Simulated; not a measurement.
# AlCl3 (C2/m): V_Cl (site 2), q = 0, part 2 of 2

Aim: the structure, spin and electronic states of V_Cl (site 2) in AlCl3 (C2/m) with charge 0. The model is a cell of 64 host atoms with 1 Cl taken out.

Plane-wave PAW DFT, PBEsol; relaxation and single points of a defect supercell.

So far: Set-up; Geometry, PBEsol.

## (3) Levels and charges at this geometry

Level of this step: plane-wave PAW DFT, PBEsol; single point of a neutral defect supercell on the structure relaxed with PBEsol.

This run also reports how far each state near the gap is spread, and the spin density at the nuclei.

Input file q0_M1.point/input.yaml:

```yaml
crystal:
  checkpoint: "../q0_M1.relax_smeared.run"
  host: checkpoint
basis:
  ecutwfc: 420
  xc_grid: 2
hamiltonian:
  xc: pbesol
kpoints:
  mp_grid: { grid: [1, 1, 1] }
magnetization:
  spin_polarized: true
  initial_magnetization: 1
  spin_locking: { lock_magnetization: hard }
scf:
  occupations: { method: fermi_dirac, width: 0.01 }
  max_iter: 80
output:
  forces: true
  eigenvalues: true
  charged_corrections:
    epsilon: [3.4, 3.4, 3.03]
    static_epsilon: [6.45, 6.46, 3.66]
    defect_position: [0.536542, 0.716197, 0.394545]
  eigenstates: { localisation: true }
  populations: true
  efg: {}
  band_densities: [{ bands: [v1, v1] }, { bands: [c1, c1] }]
  write_density: true
  write_potential: true
  volumetric_format: npy
checkpoint:
  read: "../q0_M1.relax_smeared.run"
  write: "../q0_M1.point.run"
  compress: false
  write_wavefunctions: false
  write_every: 100000
```

On the command line:

```sh
dft run input.yaml --threads 4 --pin off --max-ram 7536MiB --backend cpu --events-out ev --progress --plain --runs-dir out
```

Numbers of over 12 decimals in the logs are rounded to 6 here.

The program printed:

```text
[...]
crystal.checkpoint: the structure is that of <dir>, a `relax` run, at its step 6: its result, under pbesol at a charge of 0 e; 63 atoms read, 0 with a starting moment; crystal.structure_sha256 for this input is
[...]
Crystal: 63 atoms, lattice volume = 1535.861 Å³
Basis set: ecut = 420 eV, 30011 PW (Γ), exchange–correlation on 160×160×180 points (8 copies of the dense FFT grid, shifted against one another)
Bands: 252, of which v1, the nominal top of the filled ones, is band 189 counted from 1 (188 counted from 0)
Symmetry: 1 space group operations
[...]
k-points: 1
[...]
Starting moments: Σ|m| = 1 μB on 63 of 63 sites; this step starts from the density that it was given
[...]
SCF iter   1: F=—  HF=-58345.255516 eV  |F-HF|=—  |Δ(HF+E_count)|=         —  Δρ=4.42e-7 (↑4.42e-7 ↓4.37e-7)  dr2=2.40e-8  dr2_m=1.17e-10  M=1.000 μB ∫|m|=1.039 μB  β_m=0.30  ethr=2.02e-11  ⟨swp⟩=6.0  Hψ=1242  notcnv=0
[...]
SCF iter   2: F=-58345.255517 eV  HF=-58345.255517 eV  |F-HF|=8.59e-9  |Δ(HF+E_count)|=   4.55e-9  Δρ=3.32e-7 (↑3.32e-7 ↓3.25e-7)  dr2=1.42e-8  dr2_m=7.25e-11  M=1.000 μB ∫|m|=1.039 μB  ethr=6.36e-12  ⟨swp⟩=6.5  Hψ=2290  notcnv=0
SCF 1 converged in 2 iterations: F = -58345.255517 eV  dr2 = 1.42e-8
[...]
SCF converged after 2 iterations
Magnetization: 1.0000 μB (189.0000 up, 188.0000 down)
Absolute magnetization: 1.0406 μB (∫|ρ↑−ρ↓|, with the PAW one-centre terms)
[...]
Per-site moments (μB) at R_I (Å): [(0.000157346, 0.957910), (5.2951432901562594e-5, 0.957841), (0.016575, 0.955897), [... 60 left out ...]
Free energy (F): -58345.255517 eV
[...]
Internal energy: -58345.255517 eV  (E = F + TS)
E sigma→0 (E₀):  -58345.255517 eV
Fermi energy:    4.596943 (↑ 5.011457, ↓ 3.145920) eV
[...]
--- Forces (eV/Å), atoms counted from 1 ---
  atom   1  Al    -0.00057791    -0.00053762     0.00129228
  atom   2  Al    -0.00005541    -0.00034577     0.00161054
  atom   3  Cl    -0.00444363    -0.00853809    -0.00251169
  [... 15 atoms left out ...]
  atom  19  Cl    -0.00145804     0.00368172     0.00066581
  [... 3 atoms left out ...]
  atom  23  Cl    -0.00087749     0.00247173     0.00113368
  [... 1 atom left out ...]
  atom  25  Al     0.00692164     0.00483619    -0.00079732
  [... 6 atoms left out ...]
  atom  32  Cl    -0.00125802    -0.00053362     0.00184390
  [... 6 atoms left out ...]
  atom  39  Cl     0.00928750    -0.00037447    -0.00237295
  [... 14 atoms left out ...]
  atom  54  Cl     0.00025935     0.00288926     0.00065449
  [... 2 atoms left out ...]
  atom  57  Al    -0.00721234    -0.00411465    -0.00229343
  [... 1 atom left out ...]
  atom  59  Cl    -0.00113497    -0.00058371     0.00246771
  atom  60  Cl     0.00230746    -0.00019635     0.00331396
  [... 3 atoms left out ...]
  max |Σ_I F_I| component: 4.97e-5 eV/Å
--- PAW observables at the nuclei: V_zz in 10²¹ V/m², potentials from the cell's mean, atoms counted from 1 ---
  [... 4 lines on atoms farther from the defect left out ...]
  atom   3  Cl V_zz =   -11.391490   η = 0.7823   by run symmetry: allowed
            electrostatic potential = -1772.227282 V   contact ρ = 24018.428929 e/Å³   contact ρ_s (e/Å³): all electrons +0.265133, valence +0.271370
  [... 30 lines on atoms farther from the defect left out ...]
  atom  19  Cl V_zz =   -12.522399   η = 0.7671   by run symmetry: allowed
[...]
atom  23  Cl V_zz =   -12.506797   η = 0.7671   by run symmetry: allowed
[...]
atom  25  Al V_zz =    +0.448613   η = 0.5739   by run symmetry: allowed
[...]
atom  32  Cl V_zz =   -12.463434   η = 0.1727   by run symmetry: allowed
[...]
atom  39  Cl V_zz =   -11.389309   η = 0.7810   by run symmetry: allowed
[...]
atom  54  Cl V_zz =   -11.739815   η = 0.6266   by run symmetry: allowed
[...]
atom  57  Al V_zz =    +0.452010   η = 0.5840   by run symmetry: allowed
[...]
atom  59  Cl V_zz =   -11.250436   η = 0.8019   by run symmetry: allowed
[...]
atom  60  Cl V_zz =   -11.237097   η = 0.8034   by run symmetry: allowed
[...]
--- Band table (eV) ---
[...]
--- Löwdin populations: 63 sites ---
  site symbol       q [e]    m [muB]
     0     Al      2.2213     0.0006
     1     Al      2.2206     0.0002
     2     Cl      7.1908     0.0205
  [... 15 atoms left out ...]
    18     Cl      7.1927     0.0202
  [... 3 atoms left out ...]
    22     Cl      7.1921     0.0201
  [... 1 atom left out ...]
    24     Al      2.3403     0.3390
  [... 6 atoms left out ...]
    31     Cl      7.1855     0.1121
  [... 6 atoms left out ...]
    38     Cl      7.1902     0.0203
  [... 14 atoms left out ...]
    53     Cl      7.1909    -0.0001
  [... 2 atoms left out ...]
    56     Al      2.3397     0.3381
  [... 1 atom left out ...]
    58     Cl      7.1913     0.0240
    59     Cl      7.1905     0.0241
  [... 3 atoms left out ...]
  spilling = 0.008481 (of n_electrons = 377.000000)
--- Band densities, each state counted as filled ---
  window                                       electrons  max residual (eV)  cut levels
  bands: [v1, v1]                    1.000000 + 1.000000             3.7e-5           0
  bands: [c1, c1]                    1.000000 + 1.000000             1.3e-5           0
```

Elapsed: 15 s, on 4 threads of Intel Xeon Platinum 8488C (Sapphire Rapids), shared host; peak memory 2.3 GiB.

From eigenstates.tsv, first k-point; energies on the run's zero. The participation number counts the atoms that a state is spread over, of 63; bands count from 0.

| spin | band | energy (eV) | occupation | participation | largest share on | share |
| --- | --- | --- | --- | --- | --- | --- |
| down | 182 | 0.998 | 1.00 | 34.9 | Cl14 | 0.05 |
| down | 183 | 1.022 | 1.00 | 20.0 | Cl51 | 0.09 |
| down | 184 | 1.034 | 1.00 | 29.6 | Cl19 | 0.09 |
| down | 185 | 1.051 | 1.00 | 21.2 | Cl58 | 0.09 |
| down | 186 | 1.057 | 1.00 | 29.4 | Cl36 | 0.07 |
| down | 187 | 1.108 | 1.00 | 38.3 | Cl38 | 0.04 |
| down | 188 | 5.184 | 0.00 | 6.0 | Al25 | 0.26 |
| down | 189 | 6.368 | 0.00 | 16.4 | Al57 | 0.15 |
| down | 190 | 6.409 | 0.00 | 39.2 | Al10 | 0.07 |
| down | 191 | 6.444 | 0.00 | 33.9 | Al41 | 0.08 |
| down | 192 | 6.560 | 0.00 | 41.5 | Al26 | 0.05 |
| up | 183 | 1.017 | 1.00 | 19.6 | Cl51 | 0.09 |
| up | 184 | 1.029 | 1.00 | 26.4 | Cl19 | 0.09 |
| up | 185 | 1.050 | 1.00 | 20.6 | Cl58 | 0.09 |
| up | 186 | 1.055 | 1.00 | 26.4 | Cl36 | 0.07 |
| up | 187 | 1.106 | 1.00 | 38.1 | Cl38 | 0.04 |
| up | 188 | 4.010 | 1.00 | 5.3 | Al25 | 0.28 |
| up | 189 | 6.013 | 0.00 | 7.5 | Al57 | 0.24 |
| up | 190 | 6.399 | 0.00 | 35.3 | Al10 | 0.08 |
| up | 191 | 6.437 | 0.00 | 31.5 | Al41 | 0.08 |
| up | 192 | 6.530 | 0.00 | 35.9 | Al34 | 0.06 |
| up | 193 | 6.592 | 0.00 | 32.6 | Al2 | 0.09 |

Under PBEsol at the zone centre alone, the highest filled state is spin up, spread over 5 of 63 atoms, and the lowest empty one, 1.17 eV above it, is spin down, spread over 6 of 63 atoms.

Löwdin populations of the atoms near the centre, and their excess over far atoms of the same element, which can also hold differences between inequivalent host sites (the log counts sites from 0):

| atom | distance from the centre (Å) | electrons | excess |
| --- | --- | --- | --- |
| Al25 | 2.31 | 2.340 | 0.119 |
| Al57 | 2.31 | 2.340 | 0.119 |
| Cl3 | 3.08 | 7.191 | -0.002 |
| Cl39 | 3.08 | 7.190 | -0.002 |
| Cl23 | 3.26 | 7.192 | 0.000 |
| Cl19 | 3.26 | 7.193 | 0.000 |
| Cl32 | 3.36 | 7.186 | -0.007 |
| Cl60 | 3.38 | 7.191 | -0.002 |

The largest moments in the atoms' spheres: Cl32 0.09, Al25 0.08, Al57 0.08, Cl60 0.02, Cl59 0.02, Cl19 0.02 μB.

Contact couplings A = (2/3) μ0 ge μB gN μN ρs / (2S h), for each element's most abundant magnetic isotope:

| atom | isotope | distance from the centre (Å) | contact spin density (e/Å³) | A (MHz) |
| --- | --- | --- | --- | --- |
| Al25 | 27Al | 2.31 | 2.96 | 510.6 |
| Al57 | 27Al | 2.31 | 2.94 | 508.6 |
| Cl32 | 35Cl | 3.36 | 0.917 | 59.6 |
| Cl19 | 35Cl | 3.26 | 0.487 | 31.7 |
| Cl23 | 35Cl | 3.26 | 0.486 | 31.6 |
| Al10 | 27Al | 5.28 | 0.104 | 18.0 |
| Al9 | 27Al | 5.28 | 0.104 | 17.9 |
| Cl3 | 35Cl | 3.08 | 0.265 | 17.2 |
| Cl39 | 35Cl | 3.08 | 0.263 | 17.1 |
| Cl60 | 35Cl | 3.38 | 0.242 | 15.7 |

Spin density in the bc plane at fractional x = 0.537, through the centre, with atoms of Cl and Al within 0.45 Å of it.

Values in units of 1e-2 e/Å³, 13 rows by 16 columns, each cell a mean:
```
0.0 0.0 0.0 0.0 0.0 0.0 0.0 0.0 0.0 0.0 0.0 0.0 0.0 0.0 0.0 0.0
0.0 0.0 0.0 0.0 0.0 0.0 0.0 0.0 0.0 0.0 0.0 0.0 0.0 0.0 0.0 0.0
0.0 0.0 0.0 0.0 0.0 0.0 0.0 0.0 0.0 0.0 0.0 0.0 0.0 0.1 0.1 0.0
0.0 0.0 0.0 0.0 0.0 0.0 0.0 0.0 0.0 0.0 0.0 0.0 0.0 0.2 0.3 0.1
0.0 0.0 0.0 0.0 0.0 0.0 0.0 0.0 0.0 0.0 0.1 0.0 0.5 0.8 0.0 0.0
0.0 0.0 0.0 0.0 0.0 0.0 0.0 0.0 0.1 0.3 0.4 1.1 0.9 0.8 0.0 0.0
0.0 0.0 0.0 0.0 0.0 0.0 0.0 0.0 0.1 0.4 3.6 6.9 8.5 6.8 0.8 0.0
0.0 0.0 0.0 0.0 0.0 0.0 0.0 0.0 0.0 0.4 2.1 3.9 5.5 4.9 1.0 0.0
0.0 0.0 0.0 0.0 0.0 0.0 0.0 0.0 0.0 0.1 0.3 0.6 0.7 0.4 0.0 0.0
0.0 0.0 0.0 0.0 0.0 0.0 0.0 0.0 0.0 0.0 0.0 0.0 0.0 0.0 0.0 0.0
0.0 0.0 0.0 0.0 0.0 0.0 0.0 0.0 0.0 0.0 0.0 0.0 0.0 0.0 0.0 0.0
0.0 0.0 0.0 0.0 0.0 0.0 0.0 0.0 0.0 0.0 0.0 0.0 0.0 0.0 0.0 0.0
0.0 0.0 0.0 0.0 0.0 0.0 0.0 0.0 0.0 0.0 0.0 0.0 0.0 0.0 0.0 0.0
```
Columns run along b (11.9 Å), rows up along c (13.2 Å). Atoms in or near the plane, at fractional coordinates: Cl at (0.22, 0.39), Cl at (0.22, 0.89), Al at (0.91, 0.51), Cl at (0.72, 0.89).

Electrostatic potential energy in the bc plane at fractional x = 0.537, through the centre, with atoms of Cl and Al within 0.45 Å of it. With pseudopotentials it is smooth inside the atoms' cores, unlike the true potential.

Values in eV, 13 rows by 16 columns, each cell a mean:
```
  6   6   0 -13  -7  -8 -12  -2   6   6   0 -13  -7  -8 -12  -2
  8   7 -11 -27 -13   5   5   7   8   7 -11 -27 -13   5   5   7
  9   8   6   3   7   8   8   9   9   8   6   3   7   8   8   9
  9   9   9   9   8   8   8   9   9   9   9   9   8   7   8   9
  4   0   5   7   2  -6   4   7   5   0   5   7   1 -10   3   7
 -5 -12   1   5   1  -5  -3   2  -2 -10   0   4   3  -3  -6   0
  4   3   2   2   3  -8 -15  -7   4   4   3   5   4 -11 -13  -5
  7   7  -6 -25 -16  -1  -4   2   6   7   7   8   6   1  -1   4
  9   8  -2 -15  -3   7   7   8   8   9   9   9   8   8   8   8
  9   9   8   8   8   9   9   9   9   9   9   9   9   9   9   9
  8   7   8   8   6   3   6   8   8   7   8   8   6   3   7   8
 -4 -13   2   6  -3 -13   2   6  -4 -13   2   6  -3 -12   2   6
  1  -2   1   4   4  -5 -11  -4   1  -2   1   4   4  -5 -11  -4
```
Columns run along b (11.9 Å; values clipped at the 3rd and 97th percentile), rows up along c (13.2 Å). Atoms in or near the plane, at fractional coordinates: Cl at (0.22, 0.39), Cl at (0.22, 0.89), Al at (0.91, 0.51), Cl at (0.72, 0.89).

Valence density in the bc plane at fractional x = 0.537, through the centre, with atoms of Cl and Al within 0.45 Å of it. It is the smooth field of the valence electrons, not physical close to the nuclei.

Values in e/Å³, 13 rows by 16 columns, each cell a mean:
```
0.1 0.1 0.4 1.0 0.8 0.2 0.2 0.2 0.1 0.1 0.4 1.0 0.8 0.2 0.2 0.2
0.1 0.1 0.9 1.2 1.1 0.2 0.1 0.1 0.1 0.1 0.9 1.2 1.1 0.2 0.1 0.1
0.0 0.0 0.2 0.3 0.1 0.0 0.0 0.0 0.0 0.0 0.2 0.3 0.1 0.0 0.0 0.0
0.0 0.0 0.0 0.0 0.0 0.1 0.0 0.0 0.0 0.0 0.0 0.0 0.1 0.2 0.1 0.0
0.3 0.5 0.2 0.1 0.4 0.8 0.3 0.1 0.3 0.5 0.2 0.1 0.5 1.0 0.4 0.1
0.7 1.0 0.4 0.1 0.4 0.7 0.3 0.2 0.6 1.0 0.4 0.1 0.3 0.5 0.2 0.2
0.2 0.2 0.2 0.3 0.3 0.2 0.1 0.2 0.2 0.2 0.1 0.1 0.1 0.2 0.1 0.2
0.1 0.1 0.7 1.1 1.2 0.3 0.2 0.2 0.1 0.0 0.0 0.0 0.1 0.1 0.1 0.2
0.0 0.1 0.5 1.1 0.6 0.1 0.0 0.1 0.0 0.0 0.0 0.0 0.0 0.0 0.0 0.0
0.0 0.0 0.0 0.1 0.0 0.0 0.0 0.0 0.0 0.0 0.0 0.0 0.0 0.0 0.0 0.0
0.1 0.2 0.1 0.0 0.2 0.4 0.1 0.0 0.1 0.2 0.1 0.0 0.2 0.4 0.1 0.0
0.7 1.1 0.4 0.1 0.7 1.0 0.3 0.2 0.7 1.1 0.4 0.1 0.7 1.0 0.3 0.2
0.4 0.5 0.2 0.1 0.2 0.3 0.2 0.2 0.4 0.5 0.2 0.1 0.2 0.3 0.2 0.2
```
Columns run along b (11.9 Å), rows up along c (13.2 Å). Atoms in or near the plane, at fractional coordinates: Cl at (0.22, 0.39), Cl at (0.22, 0.89), Al at (0.91, 0.51), Cl at (0.72, 0.89).

From the caveats of place-levels on the PBEsol run of this state at the zone centre alone, each cut to its opening words:

- charge 0 (1 μB): its only k-point is the zone centre, where a defect's energies can be off by tenths of an eV or more
- charge 0 (1 μB): flagged: stability check not made

## (4) What came out

```json
{
 "charge": "0",
 "total moment": "1.00 μB, locked in the input",
 "energy gained in the first finished relaxation of this state as set up": "1.70 eV, from the randomly displaced start",
 "largest displacement from the ideal sites": "0.24 Å",
 "atoms nearest to the centre": "Al 2.31, Al 2.31, Cl 3.08, Cl 3.08, Cl 3.26, Cl 3.26 Å",
 "highest filled state at the first k-point": "spin up, spread over 5 of 63 atoms",
 "lowest empty state at the first k-point": "1.17 eV above it, spin down, spread over 6 of 63 atoms",
 "largest contact hyperfine coupling": "511 MHz (27Al, Al25)"
}
```

What this shows: At charge 0 the cell relaxes by 1.70 eV from its start (a figure that depends in part on that start) in its first finished relaxation; after the last one (PBEsol) atoms stand up to 0.24 Å from the ideal sites; at the first k-point the highest filled state is spread over 5 of 63 atoms and the lowest empty one lies 1.17 eV above it. place-levels (PBEsol) holds charge 0 at 1 μB. The energy fell by 1.696 eV from the randomly displaced start; against the sites as typed, Cl32 ends farthest off, by 0.24 Å, once the mean shift is taken out. What this leaves open: sampling at the zone centre alone can move energies of charged and open-shell states by tenths of an eV or more in cells of this size; PBEsol makes the gap too small and tends to spread out bound carriers.

[Logs are printed without paths, hosts, clocks, repeated set-up lines and the standing remarks that a program may print on its own settings, such as how far it seeks lower states.]

[Hosts, paths, dates, database ids (printed as entryN), source tags and the programs' standing remarks are cut or masked in the printed files.]

[A defect's name tells the site on which it was built; relaxed atoms can leave that site.]

[For some hosts the program warned that the k-mesh of the response run may be too coarse for force constants and the static dielectric constant; such warnings are not shown here.]
